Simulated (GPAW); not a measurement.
# Bands by layer and vacuum level of monolayer H-WTe2

Wanted: the bands by layer, the work function or ionisation potential, and valence spectra of monolayer H-WTe2. Spin–orbit coupling is left out of the bands unless a step names it.

Main program and level: GPAW 26.7.0; DFT, PBEsol, PAW datasets of GPAW, plane waves, scalar-relativistic.

**1. Set-up**

The structure is hexagonal, space group P6_3/mmc (No. 194). The conventional cell has a = 3.562 Å, b = 3.562 Å, c = 14.847 Å, α = 90.00°, β = 90.00°, γ = 120.00°. Nearest to W lie 6 Te at 2.73 Å. Nearest to Te lie 3 W at 2.73 Å. Farther neighbours and most contacts between anions are not listed.

As a file:

```
W Te
1.0
     3.56155    0.00000    0.00000
    -1.78077    3.08439    0.00000
     0.00000    0.00000   14.84723
W Te
2 4
Direct
  0.66667 0.33333 0.75000
  0.33333 0.66667 0.25000
  0.33333 0.66667 0.62918
  0.66667 0.33333 0.37082
  0.66667 0.33333 0.12918
  0.33333 0.66667 0.87082
```

**2. The crystal that the slab is cut from**

The crystal itself, as given and without relaxation, is the reference for what the surface changes.

run.py reads:

```python
import json
import numpy as np
from ase import Atoms
from ase.parallel import paropen
from gpaw import GPAW, PW, FermiDirac, Mixer, MixerDif, setup_paths

setup_paths.insert(0, '.')
atoms = Atoms(['W', 'W', 'Te', 'Te', 'Te', 'Te'],
              cell=[[3.561547, 0.0, 0.0], [-1.780773, 3.08439, 0.0], [0.0, 0.0, 14.847226]],
              scaled_positions=[[0.666667, 0.333333, 0.75], [0.333333, 0.666667, 0.25], [0.333333, 0.666667, 0.629185], [0.666667, 0.333333, 0.370815], [0.666667, 0.333333, 0.129185], [0.333333, 0.666667, 0.870815]],
              pbc=(True, True, True))
params = dict(mode=PW(420),
              xc='PBEsol',
              kpts={'size': (6, 6, 2), 'gamma': True},
              occupations=FermiDirac(0.02),
              nbands=-4,
              maxiter=200,
              txt='gs.txt')
atoms.calc = calc = GPAW(**params)
atoms.get_potential_energy()
ef = calc.get_fermi_level()
nk, ns = len(calc.get_ibz_k_points()), calc.get_number_of_spins()
out = dict(free=atoms.get_potential_energy(force_consistent=True), ef=ef, nel=calc.get_number_of_electrons(), cell=atoms.cell[:], frac=atoms.get_scaled_positions(wrap=False),
           eig=[[calc.get_eigenvalues(k, s) for k in range(nk)] for s in range(ns)], forces=atoms.get_forces(apply_constraint=False))
with paropen('out.json', 'w') as f:
    json.dump(out, f, default=lambda a: a.tolist())
```

Started as:

```bash
gpaw-setup -f PBEsol W > setup.log
gpaw-setup -f PBEsol Te > setup.log
OMP_NUM_THREADS=1 mpirun -n 4 gpaw python run.py > run.log
```

Numbers of over 12 decimals in the logs are rounded to 6 here.

Log:

```text
__  _  _
 | _ |_)|_||  |
 |__||  | ||/\| - 26.7.0

units:  Angstrom and eV
cores:  4
OpenMP: True

Versions:

Paths:

Git-hashes:

OMP_NUM_THREADS: 1

Environment variables:
  GPAW_CPUPY:          False
  GPAW_DEBUG:          False
  GPAW_MPI_BACKEND:    cgpaw
  GPAW_MPI_OPTIONS:    None
  GPAW_NO_C_EXTENSION: False
  GPAW_NO_GPU_MPI:     False
  GPAW_TRACE:          False
  GPAW_USE_GPUS:       False

Input parameters:
  mode=PW(ecut=420.0),
  kpts=MonkhorstPack(size=(6, 6, 2), gamma=True),
  maxiter=200,
  nbands=-4,
  occupations=Occupations(name='fermi-dirac', width=0.02, fixmagmom=False),
  xc=XC(name='PBEsol')

Diagonalizing LCAO Hamiltonian
Converting LCAO to pw mode

        Te

           W

        Te

           Te

        W

           Te

Atoms  # Å, Bohr magnetons
|   | symbol |         x |        y |         z |    initial magnetic moments |
|---|--------|-----------|----------|-----------|-----------------------------|
| 0 |      W |  1.780775 | 1.028129 | 11.135419 | ( 0.0000,  0.0000,  0.0000) |
| 1 |      W | -0.000001 | 2.056261 |  3.711806 | ( 0.0000,  0.0000,  0.0000) |
| 2 |     Te | -0.000001 | 2.056261 |  9.341652 | ( 0.0000,  0.0000,  0.0000) |
| 3 |     Te |  1.780775 | 1.028129 |  5.505574 | ( 0.0000,  0.0000,  0.0000) |
| 4 |     Te |  1.780775 | 1.028129 |  1.918039 | ( 0.0000,  0.0000,  0.0000) |
| 5 |     Te | -0.000001 | 2.056261 | 12.929187 | ( 0.0000,  0.0000,  0.0000) |

Unit cell  # Å
| periodic |         x |        y |         z |   lengths |     angles |
|----------|-----------|----------|-----------|-----------|------------|
|      yes |  3.561547 | 0.000000 |  0.000000 |  3.561547 |  90.000000 |
|      yes | -1.780773 | 3.084390 |  0.000000 |  3.561547 |  90.000000 |
|      yes |  0.000000 | 0.000000 | 14.847226 | 14.847226 | 119.999994 |

Number of symmetries: 2
Symmetry operations  # r_c * U_cc + t_c -> r_c
|   | kind |            matrix            |
|---|------|------------------------------|
| 0 |  E   |  1, 0, 0,  0, 1, 0,  0, 0, 1 |
| 1 |  i   | -1, 0, 0,  0,-1, 0,  0, 0,-1 |

BZ-sampling:
  Number of BZ points: 72
  Number of IBZ points: 40

  Monkhorst-Pack size: [6, 6, 2]
  Monkhorst-Pack shift: [0.083333, 0.083333, 0.25]

K-points  # in reciprocal-cell coordinates
|     |                                coordinates |     weight |
|-----|--------------------------------------------|------------|
|   0 | (  0.00000000,   0.00000000,   0.00000000) | 0.01388889 |
|   1 | (  0.00000000,   0.00000000,   0.50000000) | 0.01388889 |
|   2 | (  0.00000000,   0.16666667,   0.00000000) | 0.02777778 |
|   3 | (  0.00000000,   0.16666667,   0.50000000) | 0.02777778 |
|   4 | (  0.00000000,   0.33333333,   0.00000000) | 0.02777778 |
|   5 | (  0.00000000,   0.33333333,   0.50000000) | 0.02777778 |
|   6 | (  0.00000000,   0.50000000,   0.00000000) | 0.01388889 |
|   7 | (  0.00000000,   0.50000000,   0.50000000) | 0.01388889 |
|   8 | (  0.16666667,  -0.33333333,   0.00000000) | 0.02777778 |
|   9 | (  0.16666667,  -0.33333333,   0.50000000) | 0.02777778 |
| ... |                                            |            |
|  39 | (  0.50000000,   0.50000000,   0.50000000) | 0.01388889 |

Plane wave coefficients: 3222
Cutoff: 420.0 eV

Spin-components: 1 (collinear spins)
Bands:           30
Projectors:      32
Spin-degeneracy: 2
Datatype:        complex128

  Storage: CPU
  Wave functions: 60_729_600 bytes (15_182_400 per core)
  Projectors: 52_632_320 bytes (13_158_080 per core)

Parallelization:
  kpt:    4
  domain: 1
  band:   1

Density:
  Valence electrons: 52.0
  Components: 1
  Grid points: [18 18 72]
  Charge: 0.0  # |e|

Potential:
  Grid points: [18 18 72]

species:
  W:
    name:    Tungsten
    Z:       74.0
    valence: 14
    core:    60
    charge:  0.0  # [|e|]
    compensation charges:
      type: gauss
      rc: 0.40  # [Å]
      lmax: 2
    cutoffs:
      filter: 2.36  # [Å]
      core: 3.02  # [Å]
    projectors
    | kind |    occ | energy [eV] | rcut [Å] |
    |------|--------|-------------|----------|
    |   5s |  2.000 |     -78.864 |    1.344 |
    |   6s |  2.000 |      -5.730 |    1.344 |
    |   5p |  6.000 |     -43.252 |    1.355 |
    |   6p |  0.000 |      -1.338 |    1.355 |
    |   5d |  4.000 |      -4.526 |    1.228 |
    |    d |        |      22.686 |    1.228 |

    Using partial waves for W as LCAO basis

  Te:
    name:    Tellurium
    Z:       52.0
    valence: 6
    core:    46
    charge:  0.0  # [|e|]
    compensation charges:
      type: gauss
      rc: 0.36  # [Å]
      lmax: 2
    cutoffs:
      filter: 2.09  # [Å]
      core: 3.17  # [Å]
    projectors
    | kind |    occ | energy [eV] | rcut [Å] |
    |------|--------|-------------|----------|
    |   5s |  2.000 |     -15.132 |    1.180 |
    |   5p |  4.000 |      -5.970 |    1.196 |
    |    s |        |      12.080 |    1.180 |
    |    p |        |      21.241 |    1.196 |
    |    d |        |       0.000 |    1.238 |

    Using partial waves for Te as LCAO basis

Reference energy: -1616133.176661  # eV

eigensolver:
  PPCG
  Converge bands: occupied
  niter=2

density mixing:
  MSR1-Mixer
  Pratt-step length: 0.05
  Maximum mixing coefficient: 0.75
  Old densities: 10
  SVD Regularization: 0.005
  Good broyden scale: 1.0
  Trust region scale: 1.0
  Backstep threshold: 4.0
  History deletion threshold: 6.0
  Fourier metric: weight=20.0, sigma=0.015

occupation numbers:
  Fermi-Dirac:
    width: 0.0200  # eV

poisson solver:
  ecut: 3360.0  # eV

xc functional:
  name: PBEsol with 2 nearest neighbor stencil

Initialization done in: 1.555 s

convergence criteria:
- Maximum [total energy] change in last 3 cyles: 0.0005 eV / valence electron
- Maximum integral of absolute [dens]ity change: 0.0001 electrons / valence electron
- Maximum integral of absolute [eigenst]ate change: 4e-08 eV^2 / valence electron
maximum number of iterations: 200

SCF iterations
|iter     |     time |      energy | eigst |  dens |
|---------|----------|-------------|-------|-------|
|iter:   1|       0s |  -40.220755 | -0.05 |       |
|iter:   2|       2s |  -40.078640 | -1.76 | -1.20 |
|iter:   3|       4s |  -39.777651 | -1.77 | -1.24 |
|iter:   4|       6s |  -39.680538 | -2.09 | -1.53 |
|iter:   5|       8s |  -39.682062 | -3.68 | -2.07 |
|iter:   6|      10s |  -39.681480c| -3.54 | -2.43 |
|iter:   7|      12s |  -39.681449c| -4.74 | -3.08 |
|iter:   8|      13s |  -39.681452c| -5.90 | -3.76 |
|iter:   9|      16s |  -39.681451c| -6.83 | -4.21c|
|iter:  10|      18s |  -39.681451c| -7.47c| -4.78c|

Converged in 10 steps
SCF loop duration: 19.867 s (1.987 s/step)
Energy contributions relative to reference atoms: (reference = -1616133.176661)

Energy contributions:
  Kinetic:          31.466524
  Coulomb:         -32.643222
  Zero:              0.181058
  External:          0.000000
  Xc:              -38.685812
  Entropy:          -0.000000
  Spinorbit:         0.000000
  ----------------------------
  Free energy:     -39.681451
  Extrapolated:    -39.681451

dipole moment: (-0.000098, -0.000170, -0.000818)  # |e|*Ang

Fermi level: 7.615
Eigenvalues  # (at kpt = [0.000, 0.000, 0.000])
| band index |      eig [eV] | occ [0-2] |
|------------|---------------|-----------|
|          0 |       -66.536 |     2.000 |
|        ... |               |           |
|         18 |         5.267 |     2.000 |
|         19 |         6.194 |     2.000 |
|         20 |         6.194 |     2.000 |
|         21 |         6.211 |     2.000 |
|         22 |         6.211 |     2.000 |
|         23 |         6.297 |     2.000 |
|         24 |         6.372 |     2.000 |
|         25 |         7.145 |     2.000 |
|         26 |        10.183 |     0.000 |
|         27 |        10.183 |     0.000 |
|         28 |        10.232 |     0.000 |
|         29 |        10.232 |     0.000 |

Gap: 0.942 eV
Transition (v -> c):
  (s=0, k=28, n=25, [0.33, 0.33, 0.00]) -> (s=0, k=29, n=26, [0.33, 0.33, 0.50])
Direct/indirect transitions are different
Direct gap: 0.942 eV
Transition at: (s=0, k=28, n=25, [0.33, 0.33, 0.00])

Forces  # eV/Ang
|        x |        y |        z |
|----------|----------|----------|
| -0.00005 |  0.00003 | -0.00000 |  # W    0
|  0.00005 | -0.00003 |  0.00000 |  # W    1
|  0.00003 | -0.00001 |  0.12176 |  # Te   2
| -0.00003 |  0.00001 | -0.12176 |  # Te   3
| -0.00003 |  0.00001 |  0.12176 |  # Te   4
|  0.00003 | -0.00001 | -0.12176 |  # Te   5

Force computation time: 0.202  # s
```

The job ended after 24 s (4 MPI ranks of Arm Neoverse V1, shared host).

A gap read on the k-mesh alone can miss the band edges.

This step gave:

```
free energy       : -39.68 eV
Fermi energy      : 7.615 eV
gap on the k-mesh : 0.9422 eV
```

At this level the gap is 0.94 eV on the k-mesh of the self-consistent run, which can miss the band edges.

[end of part 1 of 5]

[Logs are printed without paths, hosts, clocks, repeated set-up lines and the standing remarks that a program may print on its own settings, such as how far it seeks lower states.]

[Hosts, paths, dates, database ids (printed as entryN), source tags and the programs' standing remarks are cut or masked in the printed files.]

[Maps of the electrostatic potential energy from the unnamed code leave out the sawtooth potential of an applied field or a dipole correction, so their vacuum need not be flat; work functions include it.]
